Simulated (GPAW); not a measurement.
An input for GPAW 26.7.0 (SnO (Romarchite)):

```python
import json
import numpy as np
from gpaw.mpi import world
from gpaw.response.g0w0 import G0W0

gw = G0W0('full.gpw',
    filename='gw',
    kpts=[0, 15],
    bands=(18, 22),
    ecut=np.float64(155.831),
    integrate_gamma='WS',
    ppa=True,
    ecut_extrapolation=True)
gw.calculate()
res = {mode: {k: v for k, v in r.items() if k != 'sigma_eskwn'}
       for mode, r in gw.all_results.items()}

if world.rank == 0:
    with open('result.json', 'w') as f:
        json.dump(res, f, default=lambda x: x.tolist())
```

```sh
mpirun -n 8 gpaw python run.py
```

The stored states that it reads are on a 4×4×4 mesh. Symmetry: P4/nmm, No. 129, tetragonal system. Conventional cell: a = 3.875 Å, b = 3.875 Å, c = 4.841 Å, α = 90.00°, β = 90.00°, γ = 90.00°. Sn has 4 O at 2.25 Å nearest. Nearest to O lie 4 Sn at 2.25 Å. Farther neighbours and most contacts between anions are not listed.

How long will it take on 8 MPI ranks of INTEL XEON PLATINUM 8581C at 2.10GHz (Emerald Rapids), shared host, and how much memory?

It took 5 min; on shared hardware allow 2.5 min to 10 min. Peak host memory was 3.3 GiB.

The screening grows as filled bands × empty bands × pairs of k points, times the square of the screening basis for the matrix.

[Paths, hosts, dates, memory and timing lines, banners, echoed tables and standing remarks are left out of the program output.]

[Logs are printed without paths, hosts, clocks, repeated set-up lines and the standing remarks that a program may print on its own settings, such as how far it seeks lower states.]

[Runs of the session that timed out or met a known fault of the program may be left out.]

[Hosts, paths, dates, database ids (printed as entryN), source tags and the programs' standing remarks are cut or masked in the printed files.]
